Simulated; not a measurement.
# Charge state −1 of Ni_B in BP (F-43m)

How does the lattice of BP (F-43m) respond to Ni_B at charge −1, and which states lie at the filling edge? The model is a cell of 54 host atoms with 1 B taken out and 1 Ni put in.

Main program and level: unnamed code; plane-wave PAW DFT, r2SCAN; relaxation and single points of a defect supercell at fixed charge in a uniform background.

### 1. Set-up

The cell holds 54 atoms: 26 B, 27 P and 1 Ni. Its edges and angles: a = 9.623 Å, b = 9.623 Å, c = 9.623 Å, α = 60.0°, β = 60.0°, γ = 60.0°. It derives from BP (space group F-43m). Nearest the centre at fractional (0.667, 0.333, 0.667): Ni47 at 0.00 Å, P22 at 1.96 Å, P40 at 1.96 Å, P24 at 1.96 Å, P28 at 1.96 Å, B41 at 3.21 Å, B35 at 3.21 Å, B29 at 3.21 Å. The cell carries charge −1.

The host's dielectric constants go in as inputs: 9.31 for the electrons alone, 9.42 with the ions, computed on the host (DFPT, PBEsol, on the r2SCAN cell), and a cell off the functional's own equilibrium shifts the ionic part.

The cell's shortest repeat is 9.6 Å.

The total moment is held at 2 μB.

### 2. Geometry, r2SCAN

Each atom starts 0.05 Å or so off its site in a random direction: a symmetric start keeps its symmetry, and would miss off-centre moves and Jahn–Teller distortions. Forces are taken on a 2×2×2 shifted mesh. The cell holds 1 electron more than the neutral one, with a uniform background that keeps it neutral on the whole. The moment is locked at 2 μB to get this spin state; other moments, where tried, are runs of their own.

The input, qm1_M2.relax/input.yaml:

```yaml
crystal:
  lattice:
    - [0.0, 6.80455623, 6.80455623]
    - [6.80455623, 0.0, 6.80455623]
    - [6.80455623, 6.80455623, 0.0]
  atoms:
    - { symbol: B, position: [0.0, 0.0, 0.0] }
    - { symbol: P, position: [0.25, 0.25, 0.25] }
    - { symbol: B, position: [0.0, 0.0, 0.33333333] }
    - { symbol: P, position: [0.25, 0.25, 0.58333333] }
    - { symbol: B, position: [0.0, 0.0, 0.66666667] }
    - { symbol: P, position: [0.25, 0.25, 0.91666667] }
    - { symbol: B, position: [0.0, 0.33333333, 0.0] }
    - { symbol: P, position: [0.25, 0.58333333, 0.25] }
    - { symbol: B, position: [0.0, 0.33333333, 0.33333333] }
    - { symbol: P, position: [0.25, 0.58333333, 0.58333333] }
    - { symbol: B, position: [0.0, 0.33333333, 0.66666667] }
    - { symbol: P, position: [0.25, 0.58333333, 0.91666667] }
    - { symbol: B, position: [0.0, 0.66666667, 0.0] }
    - { symbol: P, position: [0.25, 0.91666667, 0.25] }
    - { symbol: B, position: [0.0, 0.66666667, 0.33333333] }
    - { symbol: P, position: [0.25, 0.91666667, 0.58333333] }
    - { symbol: B, position: [0.0, 0.66666667, 0.66666667] }
    - { symbol: P, position: [0.25, 0.91666667, 0.91666667] }
    - { symbol: B, position: [0.33333333, 0.0, 0.0] }
    - { symbol: P, position: [0.58333333, 0.25, 0.25] }
    - { symbol: B, position: [0.33333333, 0.0, 0.33333333] }
    - { symbol: P, position: [0.58333333, 0.25, 0.58333333] }
    - { symbol: B, position: [0.33333333, 0.0, 0.66666667] }
    - { symbol: P, position: [0.58333333, 0.25, 0.91666667] }
    - { symbol: B, position: [0.33333333, 0.33333333, 0.0] }
    - { symbol: P, position: [0.58333333, 0.58333333, 0.25] }
    - { symbol: B, position: [0.33333333, 0.33333333, 0.33333333] }
    - { symbol: P, position: [0.58333333, 0.58333333, 0.58333333] }
    - { symbol: B, position: [0.33333333, 0.33333333, 0.66666667] }
    - { symbol: P, position: [0.58333333, 0.58333333, 0.91666667] }
    - { symbol: B, position: [0.33333333, 0.66666667, 0.0] }
    - { symbol: P, position: [0.58333333, 0.91666667, 0.25] }
    - { symbol: B, position: [0.33333333, 0.66666667, 0.33333333] }
    - { symbol: P, position: [0.58333333, 0.91666667, 0.58333333] }
    - { symbol: B, position: [0.33333333, 0.66666667, 0.66666667] }
    - { symbol: P, position: [0.58333333, 0.91666667, 0.91666667] }
    - { symbol: B, position: [0.66666667, 0.0, 0.0] }
    - { symbol: P, position: [0.91666667, 0.25, 0.25] }
    - { symbol: B, position: [0.66666667, 0.0, 0.33333333] }
    - { symbol: P, position: [0.91666667, 0.25, 0.58333333] }
    - { symbol: B, position: [0.66666667, 0.0, 0.66666667] }
    - { symbol: P, position: [0.91666667, 0.25, 0.91666667] }
    - { symbol: B, position: [0.66666667, 0.33333333, 0.0] }
    - { symbol: P, position: [0.91666667, 0.58333333, 0.25] }
    - { symbol: B, position: [0.66666667, 0.33333333, 0.33333333] }
    - { symbol: P, position: [0.91666667, 0.58333333, 0.58333333] }
    - { symbol: Ni, position: [0.66666667, 0.33333333, 0.66666667], spin: 2.0 }
    - { symbol: P, position: [0.91666667, 0.58333333, 0.91666667] }
    - { symbol: B, position: [0.66666667, 0.66666667, 0.0] }
    - { symbol: P, position: [0.91666667, 0.91666667, 0.25] }
    - { symbol: B, position: [0.66666667, 0.66666667, 0.33333333] }
    - { symbol: P, position: [0.91666667, 0.91666667, 0.58333333] }
    - { symbol: B, position: [0.66666667, 0.66666667, 0.66666667] }
    - { symbol: P, position: [0.91666667, 0.91666667, 0.91666667] }
  host:
    repeats: [3, 3, 3]
    atoms:
      - { symbol: B, position: [0.0, 0.0, 0.0] }
      - { symbol: P, position: [0.75, 0.75, 0.75] }
total_charge: -1
basis:
  ecutwfc: 500
  xc_grid: 2
hamiltonian:
  xc: r2scan
  pseudopotentials: { kind: paw, paw: { folder: soft_1 } }
kpoints:
  mp_grid: { grid: [2, 2, 2], shift: [0.5, 0.5, 0.5] }
magnetization:
  spin_polarized: true
  initial_magnetization: 2
  spin_locking: { lock_magnetization: hard }
scf:
  occupations: { method: fixed }
  max_iter: 100
output:
  forces: true
  charged_corrections:
    epsilon: 9.31
    static_epsilon: 9.42
    defect_position: [0.666667, 0.333333, 0.666667]
relax:
  f_tol: 0.02
  max_steps: 80
  random_displacement: { amplitude: 0.05, seed: 7705 }
checkpoint:
  write: "../qm1_M2.relax.run"
  compress: false
  write_wavefunctions: true
  write_every: 100000
```

Command:

```console
> dft run input.yaml --threads 4 --pin off --max-ram 7536MiB --backend cpu --events-out ev --progress --plain --runs-dir out
```

Numbers of over 12 decimals in the logs are rounded to 6 here.

The program printed:

```text
[... repeated set-up lines and file paths are left out, and long positions are rounded to six places ...]
Warning: This run holds its total moment fixed (magnetization.spin_locking.lock_magnetization: hard) and mixes its density by anderson or broyden (scf.mixing.algorithm, typed or taken by auto). [...]
Engine: dft, aarch64-unknown-linux-gnu
Pseudopotentials: kind: paw
Pseudopotential: B, paw, valence charge 3, recommended cutoff 500 eV (meta_gga), soft_1/B.paw
Pseudopotential: P, paw, valence charge 5, recommended cutoff 500 eV (meta_gga), soft_1/P.paw
Pseudopotential: Ni, paw, valence charge 18, recommended cutoff 500 eV (meta_gga), soft_1/Ni.paw
Functional definition: r2SCAN
  parameter k0 = 0.174
  parameter k1 = 0.065
  parameter a1 = 4.9479
  exchange = r2scan_x(k0 = k0, k1 = k1, a1 = a1)
  correlation = r2scan_c
Crystal: 54 atoms, lattice volume = 630.129 Å³
Basis set: ecut = 500 eV, 16049 PW (Γ), exchange–correlation on 144×144×144 points (8 copies of the dense FFT grid, shifted against one another)
Bands: 171, of which v1, the nominal top of the filled ones, is band 116 counted from 1 (115 counted from 0)
Symmetry: 1 space group operations
k-points: 4 of 8 (time reversal used)
Non-local potential: B, projectors of the file, l = 0: 2, l = 1: 2, l = 2: 1
Non-local potential: P, projectors of the file, l = 0: 2, l = 1: 2, l = 2: 1
Non-local potential: Ni, projectors of the file, l = 0: 3, l = 1: 2, l = 2: 3, l = 3: 1
PAW form: soft (Blöchl's): semilocal exchange-correlation on the pseudo side does not see the compensation charge
PAW frozen core: B, regenerated for the run's functional (the file was generated under x = pbe(κ = 0.804, μ = 0.219515), c = pbe(β = 0.066725))
PAW frozen core: P, regenerated for the run's functional (the file was generated under x = pbe(κ = 0.804, μ = 0.219515), c = pbe(β = 0.066725))
PAW frozen core: Ni, regenerated for the run's functional (the file was generated under x = pbe(κ = 0.804, μ = 0.219515), c = pbe(β = 0.066725))
PAW one-centre angular grid: B, 302 points (default); XC on 223 of its mesh's 2233 points in the sphere
PAW one-centre angular grid: P, 302 points (default); XC on 160 Gauss nodes
PAW one-centre angular grid: Ni, 590 points (default); XC on 160 Gauss nodes
Initial density: superposition of atomic densities (chi_scale 0.1, normalization cell)
Starting moments: Σ|m| = 2 μB on 1 of 54 sites
Initial wavefunctions: pseudopotential atomic-orbital guess
Functional: x = r2scan, c = r2scan; τ floored in thin density (d = 2e-4 eV/Å³)
SCF iter   1: F=—  HF=-30433.290787 eV  |F-HF|=—  |Δ(HF+E_count)|=         —  Δρ=4.72e-2 (↑4.72e-2 ↓4.63e-2)  dr2=4.76e1  dr2_τ=1.47e0  dr2_m=2.41e0  M=2.000 μB ∫|m|=2.002 μB  β_m=1.20  ethr=3.10e-3  ⟨swp⟩=5.9  Hψ=4941  notcnv=0  defer=392
preconditioner: auto → Resta (q_TF=auto, 2.310 Å⁻¹)  ε∞=4.7  [insulator: Δε(μ)=0.094 eV  Ē_g=11.526 eV  n_scr=136 (ndim 8)  ℏωp=22.1 eV  f_vac=0.000  ε∞_Penn≈4.7]
spin=Collinear: Resta preconditioning applied to the charge; magnetization (m = ρ↑ − ρ↓) channel mixes plain (no charge-response kernel on spin).
SCF iter   2: F=—  HF=-30427.238266 eV  |F-HF|=—  |Δ(HF+E_count)|=    6.05e0  Δρ=2.93e-2 (↑2.93e-2 ↓2.93e-2)  dr2=2.19e1  dr2_τ=4.85e-2  dr2_m=2.52e-2  M=2.000 μB ∫|m|=2.049 μB  β_m=1.20  ethr=3.10e-3  ⟨swp⟩=2.0  Hψ=2266  notcnv=0  defer=408  κ⁻¹=1.0e0(r=1)
SCF iter   3: F=—  HF=-30424.798629 eV  |F-HF|=—  |Δ(HF+E_count)|=    2.44e0  Δρ=1.47e-2 (↑1.47e-2 ↓1.40e-2)  dr2=4.32e0  dr2_τ=1.57e-2  dr2_m=1.36e-1  M=2.000 μB ∫|m|=2.082 μB  β_m=1.20  ethr=3.10e-3  ⟨swp⟩=2.0  Hψ=1834  notcnv=0  defer=407  κ⁻¹=2.4e-1(r=2)
SCF iter   4: F=—  HF=-30424.513123 eV  |F-HF|=—  |Δ(HF+E_count)|=   2.86e-1  Δρ=5.68e-3 (↑5.55e-3 ↓5.68e-3)  dr2=8.31e-1  dr2_τ=2.63e-3  dr2_m=8.72e-4  M=2.000 μB ∫|m|=2.067 μB  β_m=1.20  ethr=1.86e-3  ⟨swp⟩=3.0  Hψ=2037  notcnv=0  defer=416  κ⁻¹=1.5e-2(r=3)
SCF iter   5: F=—  HF=-30424.515161 eV  |F-HF|=—  |Δ(HF+E_count)|=   2.04e-3  Δρ=3.98e-3 (↑3.04e-3 ↓3.98e-3)  dr2=2.62e-1  dr2_τ=4.42e-4  dr2_m=3.12e-3  M=2.000 μB ∫|m|=2.057 μB  β_m=1.20  ethr=3.58e-4  ⟨swp⟩=2.5  Hψ=1471  notcnv=0  defer=423  κ⁻¹=1.5e-2(r=4)
SCF iter   6: F=—  HF=-30424.522510 eV  |F-HF|=—  |Δ(HF+E_count)|=   7.35e-3  Δρ=1.44e-3 (↑9.61e-4 ↓1.44e-3)  dr2=2.48e-2  dr2_τ=3.09e-4  dr2_m=1.69e-3  M=2.000 μB ∫|m|=2.051 μB  β_m=1.20  ethr=1.13e-4  ⟨swp⟩=2.5  Hψ=2108  notcnv=0  defer=424  κ⁻¹=3.1e-3(r=5)
SCF iter   7: F=—  HF=-30424.528559 eV  |F-HF|=—  |Δ(HF+E_count)|=   6.05e-3  Δρ=7.22e-4 (↑7.19e-4 ↓7.22e-4)  dr2=6.87e-3  dr2_τ=1.92e-4  dr2_m=8.10e-6  M=2.000 μB ∫|m|=2.056 μB  β_m=1.20  ethr=1.07e-5  ⟨swp⟩=3.2  Hψ=1924  notcnv=0  defer=424  κ⁻¹=5.4e-5(r=6)
SCF iter   8: F=—  HF=-30424.532363 eV  |F-HF|=—  |Δ(HF+E_count)|=   3.80e-3  Δρ=1.94e-4 (↑1.94e-4 ↓1.68e-4)  dr2=4.38e-4  dr2_τ=7.50e-6  dr2_m=1.83e-5  M=2.000 μB ∫|m|=2.061 μB  β_m=1.20  ethr=2.96e-6  ⟨swp⟩=2.5  Hψ=2277  notcnv=0  defer=424  κ⁻¹=1.1e-5(r=7)
SCF iter   9: F=—  HF=-30424.532772 eV  |F-HF|=—  |Δ(HF+E_count)|=   4.09e-4  Δρ=6.54e-5 (↑6.54e-5 ↓6.19e-5)  dr2=8.96e-5  dr2_τ=6.98e-7  dr2_m=1.80e-6  M=2.000 μB ∫|m|=2.058 μB  β_m=1.20  ethr=1.89e-7  ⟨swp⟩=2.1  Hψ=1921  notcnv=0  defer=424  κ⁻¹=3.8e-6(r=8)
SCF iter  10: F=—  HF=-30424.532790 eV  |F-HF|=—  |Δ(HF+E_count)|=   1.82e-5  Δρ=3.67e-5 (↑2.13e-5 ↓3.67e-5)  dr2=2.03e-5  dr2_τ=2.85e-7  dr2_m=1.31e-6  M=2.000 μB ∫|m|=2.056 μB  β_m=1.20  ethr=3.86e-8  ⟨swp⟩=2.4  Hψ=1997  notcnv=0  defer=424  κ⁻¹=1.1e-6(r=8)
SCF iter  11: F=—  HF=-30424.532789 eV  |F-HF|=—  |Δ(HF+E_count)|=   7.96e-7  Δρ=2.66e-5 (↑1.36e-5 ↓2.66e-5)  dr2=8.29e-6  dr2_τ=8.70e-8  dr2_m=3.99e-7  M=2.000 μB ∫|m|=2.057 μB  β_m=1.20  ethr=4.31e-9  ⟨swp⟩=5.0  Hψ=4127  notcnv=0  κ⁻¹=4.7e-7(r=8)
SCF iter  12: F=-30424.532789 eV  HF=-30424.532789 eV  |F-HF|=7.55e-7  |Δ(HF+E_count)|=   1.50e-7  Δρ=1.20e-5 (↑7.79e-6 ↓1.20e-5)  dr2=2.11e-6  dr2_τ=2.49e-8  dr2_m=3.61e-8  M=2.000 μB ∫|m|=2.057 μB  ethr=3.57e-9  ⟨swp⟩=4.8  Hψ=3528  notcnv=0
SCF 1 converged in 12 iterations: F = -30424.532789 eV  dr2 = 2.11e-6
  greatest PAW one-centre occupation: 1.001 electrons in one spin orbital (limit 2), on the Ni atom at site 46 (counted from 0), in its partial waves of l = 1
relax step   1: F+E_penalty+E_count = -30424.53278854 eV  Δ(F+E_penalty+E_count) = +0.000e0 eV  max|allowed force component| = 4.221e0 eV/Å  Δτ_max = 0.0000 Å  (12 SCF iters, dr2 threshold 1.00e-5 eV, accepted)
[... the SCF cycles and remarks between the steps are left out from here to the last step ...]
[...]
SCF iter   2: F=—  HF=-30426.591487 eV  |F-HF|=—  |Δ(HF+E_count)|=   1.33e-3  Δρ=8.63e-5 (↑8.03e-5 ↓8.63e-5)  dr2=4.25e-5  dr2_τ=1.19e-6  dr2_m=2.15e-5  M=2.000 μB ∫|m|=2.055 μB  β_m=1.20  ethr=4.44e-8  ⟨swp⟩=3.0  Hψ=2500  notcnv=0  defer=416  κ⁻¹=1.0e0(r=1)
SCF iter   3: F=—  HF=-30426.591283 eV  |F-HF|=—  |Δ(HF+E_count)|=   2.04e-4  Δρ=4.39e-5 (↑4.34e-5 ↓4.39e-5)  dr2=2.42e-5  dr2_τ=1.34e-7  dr2_m=2.39e-7  M=2.000 μB ∫|m|=2.056 μB  β_m=1.20  ethr=1.83e-8  ⟨swp⟩=2.0  Hψ=998  notcnv=0  defer=416  κ⁻¹=9.9e-3(r=2)
SCF iter   4: F=—  HF=-30426.591286 eV  |F-HF|=—  |Δ(HF+E_count)|=   3.21e-6  Δρ=2.55e-5 (↑2.53e-5 ↓2.55e-5)  dr2=7.87e-6  dr2_τ=5.21e-8  dr2_m=5.69e-8  M=2.000 μB ∫|m|=2.056 μB  β_m=1.20  ethr=1.04e-8  ⟨swp⟩=2.1  Hψ=1185  notcnv=0  defer=416  κ⁻¹=3.4e-3(r=3)
SCF iter   5: F=—  HF=-30426.591290 eV  |F-HF|=—  |Δ(HF+E_count)|=   3.61e-6  Δρ=8.54e-6 (↑7.21e-6 ↓8.54e-6)  dr2=7.52e-7  dr2_τ=8.54e-9  dr2_m=1.85e-8  M=2.000 μB ∫|m|=2.056 μB  β_m=1.20  ethr=3.39e-9  ⟨swp⟩=2.0  Hψ=1918  notcnv=0  defer=416  κ⁻¹=3.0e-4(r=4)
SCF iter   6: F=—  HF=-30426.591290 eV  |F-HF|=—  |Δ(HF+E_count)|=   2.53e-7  Δρ=6.50e-6 (↑5.24e-6 ↓6.50e-6)  dr2=4.13e-7  dr2_τ=3.71e-9  dr2_m=8.15e-9  M=2.000 μB ∫|m|=2.056 μB  β_m=1.20  ethr=3.24e-10  ⟨swp⟩=2.6  Hψ=1591  notcnv=0  defer=416  κ⁻¹=1.0e-4(r=5)
SCF iter   7: F=-30426.591290 eV  HF=-30426.591290 eV  |F-HF|=4.62e-8  |Δ(HF+E_count)|=   2.84e-7  Δρ=2.43e-6 (↑1.76e-6 ↓2.43e-6)  dr2=5.80e-8  dr2_τ=3.44e-10  dr2_m=1.92e-9  M=2.000 μB ∫|m|=2.056 μB  ethr=4.31e-11  ⟨swp⟩=3.0  Hψ=4570  notcnv=0
SCF 5 converged in 7 iterations: F = -30426.591290 eV  dr2 = 5.80e-8
relax step   5: F+E_penalty+E_count = -30426.59129042 eV  Δ(F+E_penalty+E_count) = -1.237e-4 eV  max|allowed force component| = 5.737e-3 eV/Å  Δτ_max = 0.0043 Å  (7 SCF iters, accepted)
NSCF: frozen V_eff on 4 k-points
the band table was solved once a step of the walk had ended and its energy, with any forces and stress, was formed, with the checks that follow a solve (8102 applications of the Hamiltonian). They found nothing against the state; [...]
iter 1 solved again at ethr=2.51e-11 eV; its pass at ethr=3.10e-3 eV (dr2=5.83e-8 eV) is discarded
SCF iter   1: F=—  HF=-30426.591290 eV  |F-HF|=—  |Δ(HF+E_count)|=         —  Δρ=2.43e-6 (↑1.76e-6 ↓2.43e-6)  dr2=5.81e-8  dr2_τ=3.44e-10  dr2_m=1.92e-9  M=2.000 μB ∫|m|=2.056 μB  β_m=1.20  ethr=2.51e-11  ⟨swp⟩=1.0  Hψ=3808  notcnv=0
SCF iter   2: F=-30426.591290 eV  HF=-30426.591290 eV  |F-HF|=3.01e-8  |Δ(HF+E_count)|=   2.93e-8  Δρ=1.95e-6 (↑1.50e-6 ↓1.95e-6)  dr2=4.03e-8  dr2_τ=2.49e-10  dr2_m=7.58e-10  M=2.000 μB ∫|m|=2.056 μB  ethr=2.50e-11  ⟨swp⟩=4.0  Hψ=3389  notcnv=0
SCF 6 converged in 2 iterations: F = -30426.591290 eV  dr2 = 4.03e-8
NSCF: frozen V_eff on 4 k-points
the band table was solved once a step of the walk had ended and its energy, with any forces and stress, was formed, with the checks that follow a solve (5103 applications of the Hamiltonian). They found nothing against the state; [...]
SCF converged after 2 iterations
Stability not checked: this state was not tested for a lower state beside it, because the mixer in use, unlike msr1, does not test its closes by its own steps (another_mixer; see scf.mixing.algorithm and scf.lower_state_search)
Magnetization: 2.0000 μB (117.0000 up, 115.0000 down)
Absolute magnetization: 2.0564 μB (∫|ρ↑−ρ↓|, with the PAW one-centre terms)
Spin contamination: 0.0105 ħ² per cell (⟨S²⟩ above its minimum at these occupations)
Per-site moments (μB) at R_I (Å): [(0.000328369, 0.810468), (0.014643, 0.799583), (0.000252357, 0.810555), [... 51 left out ...]
Free energy (F): -30426.591290 eV
Harris-Foulkes:  -30426.591290 eV  (|F-HF|=3.01e-8)
Internal energy: -30426.591290 eV  (E = F + TS)
E sigma→0 (E₀):  -30426.591290 eV
Fermi energy:    10.372090 (↑ 10.296710, ↓ 10.372090) eV
--- Per-component energies (eV) ---
  E_band       = 89.986778
  E_kinetic    = 3583.548172
  E_local      = -7144.691229  (includes V_loc(G=0)·N_el)
  E_nonlocal   = 931.407159
  E_hartree    = 3283.262325
  E_xc         = -2834.104812
  E_vxc        = -3086.003983  (∫ρ·V_xc dr)
  E_paw        = -19023.244807  (= ΣΔE_a)
  E_vpaw       = -904.778562  (= ΣTr[D̂ρ^β])
  E_aug_tail   = 0.000494  (compensation charges beyond the density's cutoff)
  E_vtau       = 143.988700  (kinetic-family band-sum trace: ∫τ·v_τ [+ j·A + Jᵃ·Aᵃ] dr)
  E_ewald      = -9219.536287
  E_core_change = -3.232306  (= ΣΔE_core)
  E_smearing   = -0.000000  (= −TS)
  E_closure    = 0.000000  (closes the sum)
  E_deformation_potential = -16.502021  (in the stress; not in F)
  Σ components = -30426.591290   (vs F -30426.591290, Δ=0.00e0)
--- Forces (eV/Å), atoms counted from 1 ---
  atom   1  B      0.00066390    -0.00075345    -0.00024892
  atom   2  P     -0.00012171     0.00063721     0.00023281
  [... 19 atoms left out ...]
  atom  22  P      0.00538410    -0.00582117    -0.00094244
  [... 1 atom left out ...]
  atom  24  P      0.00339408    -0.00291199     0.00114523
  atom  25  B     -0.00056387     0.00018550    -0.00044217
  [... 2 atoms left out ...]
  atom  28  P      0.00034821     0.00015612    -0.00316721
  atom  29  B     -0.00211855     0.00097524     0.00199378
  [... 5 atoms left out ...]
  atom  35  B      0.00075347    -0.00213333     0.00048856
  [... 4 atoms left out ...]
  atom  40  P      0.00162765    -0.00210095     0.00308256
  atom  41  B      0.00063597     0.00175821     0.00164233
  [... 3 atoms left out ...]
  atom  45  B      0.00043018     0.00026263    -0.00100746
  [... 1 atom left out ...]
  atom  47  Ni    -0.00348321     0.00444815    -0.00006447
  [... 7 atoms left out ...]
  max |Σ_I F_I| component: 6.68e-3 eV/Å
--- Charged-cell corrections in eV (Makov–Payne, q = -1.000 e, ε = 9.420) ---
  F (periodic)     = -30426.591290  (uncorrected; the corrections below are reported, never added to it)
  E_corr1          = +0.257494  (monopole, q²α_M/2εL)
  F Makov-Payne    = -30426.333796  (F + E_corr1; no measured alignment; for a localised charge, not one spread in a band: unchecked)
  no potential alignment in this run, which stands beside a crystal: run the host's input off dft write-host-input, and read the two finished runs by dft place-levels (neither reads a slab, a wire or a sheet, whose cell leaves a vacuum)
--- Band table (eV; the first three rows and the last of 8) ---
  k-point 0 ↑: bands = ["-97.7498", "-56.7162", "-56.6263", "-56.6248", [... 163 left out ...] "15.7639", "15.9633", "15.9829", "15.9832"]
  k-point 1 ↑: bands = ["-97.7498", "-56.7162", "-56.6263", "-56.6248", [... 163 left out ...] "15.7694", "15.9801", "16.0130", "16.0375"]
  [... further k-points left out ...]
--- Relaxed structure (5 steps of the walk, 5 accepted, 0 SCFs on fresh bases) ---
  F+E_penalty+E_count = -30426.59129042 eV   max|allowed force component| = 5.737e-3 eV/Å
  atoms:
    - { symbol: B, position: [0.000714, -0.000782, -0.000434] }
    - { symbol: P, position: [0.250417, 0.249561, 0.249285] }
    [... 19 atoms left out ...]
    - { symbol: P, position: [0.580168, 0.245093, 0.578961] }
    [... 1 atom left out ...]
    - { symbol: P, position: [0.578633, 0.243633, 0.931992] }
    - { symbol: B, position: [0.332838, 0.331658, 0.002578] }
    [... 2 atoms left out ...]
    - { symbol: P, position: [0.578583, 0.598303, 0.577423] }
    - { symbol: B, position: [0.333796, 0.331593, 0.665424] }
    [... 5 atoms left out ...]
    - { symbol: B, position: [0.332813, 0.668778, 0.665478] }
    [... 4 atoms left out ...]
    - { symbol: P, position: [0.933055, 0.243648, 0.577504] }
    - { symbol: B, position: [0.666578, -0.001191, 0.665422] }
    [... 3 atoms left out ...]
    - { symbol: B, position: [0.666589, 0.331603, 0.332638] }
    [... 1 atom left out ...]
    - { symbol: Ni, position: [0.668502, 0.333800, 0.667461] }
    [... 7 atoms left out ...]
```

The job ended after 6.4 min (4 threads of Arm Neoverse V1, shared host; peak memory 3.8 GiB).

Step by step:

```
step  energy less that of the first step (eV)  largest force component (eV/Å)
   1                                   0.0000                          4.2214
   2                                  -1.7493                          1.2848
   3                                  -2.0574                          0.0766
   4                                  -2.0584                          0.0328
   5                                  -2.0585                          0.0057
```

The atoms that moved most (Å, from the sites as typed, ahead of the random displacement, the mean shift of all atoms taken out):

| atom | dx | dy | dz | length |
| --- | --- | --- | --- | --- |
| P28 | 0.069 | -0.076 | 0.069 | 0.124 |
| P24 | 0.068 | 0.069 | -0.076 | 0.123 |
| P40 | -0.076 | 0.068 | 0.068 | 0.122 |
| P22 | -0.056 | -0.055 | -0.055 | 0.096 |
| Ni47 | 0.016 | 0.014 | 0.015 | 0.026 |
| B53 | 0.014 | -0.014 | 0.014 | 0.024 |
| B43 | 0.014 | 0.014 | -0.014 | 0.024 |
| B11 | -0.014 | 0.014 | 0.013 | 0.024 |

The largest force component ends at 0.0057 eV/Å, within the tolerance of 0.02 eV/Å. The energy fell by 2.06 eV, counted from the randomly displaced start.

Neighbours of Ni47 at the end:

```csv
atom,distance (Å)
P28,2.078
P24,2.079
P40,2.079
P22,2.086
B53,3.205
B43,3.206
B11,3.206
B35,3.227
B51,3.228
B25,3.228
B9,3.228
B37,3.229
B5,3.229
B29,3.241
B45,3.242
B41,3.243
```

(Continued in part 2 of 2.)

[Logs are printed without paths, hosts, clocks, repeated set-up lines and the standing remarks that a program may print on its own settings, such as how far it seeks lower states.]

[Hosts, paths, dates, database ids (printed as entryN), source tags and the programs' standing remarks are cut or masked in the printed files.]

[A defect's name tells the site on which it was built; relaxed atoms can leave that site.]

[For some hosts the program warned that the k-mesh of the response run may be too coarse for force constants and the static dielectric constant; such warnings are not shown here.]
